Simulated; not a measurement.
Related calculations, starting from WSe2 (P6_3/mmc).

The database entry behind the starting cell differs from later determinations by our own check (a about 0.2 % long), so it need not match the best structure at ambient conditions.

```xyz
6
Lattice="3.2900 0.0000 0.0000 -1.6450 2.8492 0.0000 0.0000 0.0000 12.9700" Properties=species:S:1:pos:R:3 pbc="T T T"
W     0.0000    1.8995    3.2425
W     1.6450    0.9497    9.7275
Se    0.0000    1.8995    8.0544
Se    1.6450    0.9497    1.5694
Se    0.0000    1.8995   11.4006
Se    1.6450    0.9497    4.9156
```

The cell and positions come from the Crystallography Open Database and are kept as given unless a step says otherwise. Spin-orbit coupling is left out unless a run names it.

G0W0 on PBE, 6×6×2 mesh, hard PAW files, bands and screening cutoff raised together. Program: an electronic-structure code.

| run | 1000 / bands | G0W0 gap (eV) |
| --- | --- | --- |
| 2105 bands, 380 eV | 0.4751 | 1.322 |
| 783 bands, 190 eV | 1.277 | 1.294 |
| 378 bands, 110 eV | 2.646 | 1.253 |

Question: Fit the values against 1000 / bands by a straight line and predict the withheld run, 1284 bands, 270 eV (1000 / bands = 0.7788). How good is the prediction?

Least squares: the means are x = 1.466 and y = 1.290 eV; Σ(x − x̄)(y − ȳ) = -0.07632 and Σ(x − x̄)² = 2.409, so the slope is -0.03168.

G0W0: 1.336 −0.0317 x eV, with an r.m.s. residual of 0.001 eV. It predicts 1.311 eV; the run gave 1.311 eV, a miss of +0.000 eV, 0 % of the range of the series. The prediction is good.

The intercept estimates the gap at the basis limit on this mesh; the two highest rungs alone give 1.339 eV.

Limits: not at the basis limit; no spin-orbit coupling; coarse k mesh.

Measured cost of this study's runs, whether or not they are used above (G0W0, PBE, WSe2, 6 atoms, k-mesh 6×6×2, cutoff 760 eV, contour deformation), all on 1 × NVIDIA H100 80GB HBM3 (shared by up to 3 runs) with 4 threads of AMD EPYC 7R13 (Zen 3), shared host:

| empty bands | screening cutoff | wall time |
| --- | --- | --- |
| 318 | 110 eV | 36 s |
| 723 | 190 eV | 86 s |
| 1224 | 270 eV | 4.1 min |
| 2045 | 380 eV | 5.5 min |

[Paths, hosts, dates, memory and timing lines, banners, echoed tables and standing remarks are left out of the program output.]

[Logs are printed without paths, hosts, clocks, repeated set-up lines and the standing remarks that a program may print on its own settings, such as how far it seeks lower states.]

[Runs of the session that timed out or met a known fault of the program may be left out.]

[Cells called generated may have been cut or substituted from an entry of the Crystallography Open Database or the Materials Project.]

[Hosts, paths, dates, database ids (printed as entryN), source tags and the programs' standing remarks are cut or masked in the printed files.]
